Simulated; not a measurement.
Records of electronic-structure calculations. Some values are withheld and marked by numbers in brackets.

```
Which settings matter for the resistivity of As (R-3m)
1.0
     1.90420    1.09939    3.59985
    -1.90420    1.09939    3.59985
     0.00000   -2.19878    3.59985
As
2
Direct
  0.77360 0.77360 0.77360
  0.22640 0.22640 0.22640
# method: DFT PBE, scalar-relativistic, plane waves, PAW
# program: unnamed code
# settings of one run: cutoff 420 eV, 12×12×12 k-mesh, Methfessel-Paxton occupations, smearing width 0.2 eV, 12×12×12 scattering mesh, 3×3×3 q-mesh
# cost: 14 runs, 55 min in all on 4 threads of Arm Neoverse V1, shared host (the runs of this entry)
# notes: The resistivity is not converged: the component that moves most changes by 45 % between the two finest meshes at 300 K. In the run quoted no mode is imaginary at the wavevectors of the 3×3×3 mesh; another run of the session found or stopped at an imaginary mode. Only scattering by harmonic phonons counts; impurities, grain boundaries and thermal expansion are left out.
# run: PBE, q 3×3×3, k 12×12×12, scattering 12×12×12 (k mesh 12×12×12)
# coupling constant λ: [1]
# log mean phonon energy ħω_log: 11.7 meV
# states at the Fermi level: 0.0894 states/eV/spin/cell
# resistivity at 300 K: 20.6, 20.6, 26.5 μΩ cm (xx, yy, zz)
# Drude plasma energy: 2.88, 2.88, 2.40 eV (xx, yy, zz)
# resistivity times mean free path: 57.1, 57.1, 68.1 × 10⁻¹⁶ Ω m² (xx, yy, zz)
# Hall coefficient at 300 K: 56, 56, 876 (field along x, y, z) × 10⁻¹¹ m³/C
# change between its two finest scattering meshes: λ 15 %, resistivity at 300 K 45 %
# time of that run: 13 min
```

**Question.** What are the withheld values?

[1] coupling constant λ (As (R-3m)): 0.145. Over the 6 runs that ended, ρ(300 K) of As (R-3m) spans 21.4 to 24.1 μΩ cm and λ 0.145 to 0.165; the run with scattering mesh 18×18×18 lies farthest from the median resistivity of 22.8 (+6 %).

[Logs are printed without paths, hosts, clocks, repeated set-up lines and the standing remarks that a program may print on its own settings, such as how far it seeks lower states.]

[Hosts, paths, dates, database ids (printed as entryN), source tags and the programs' standing remarks are cut or masked in the printed files.]
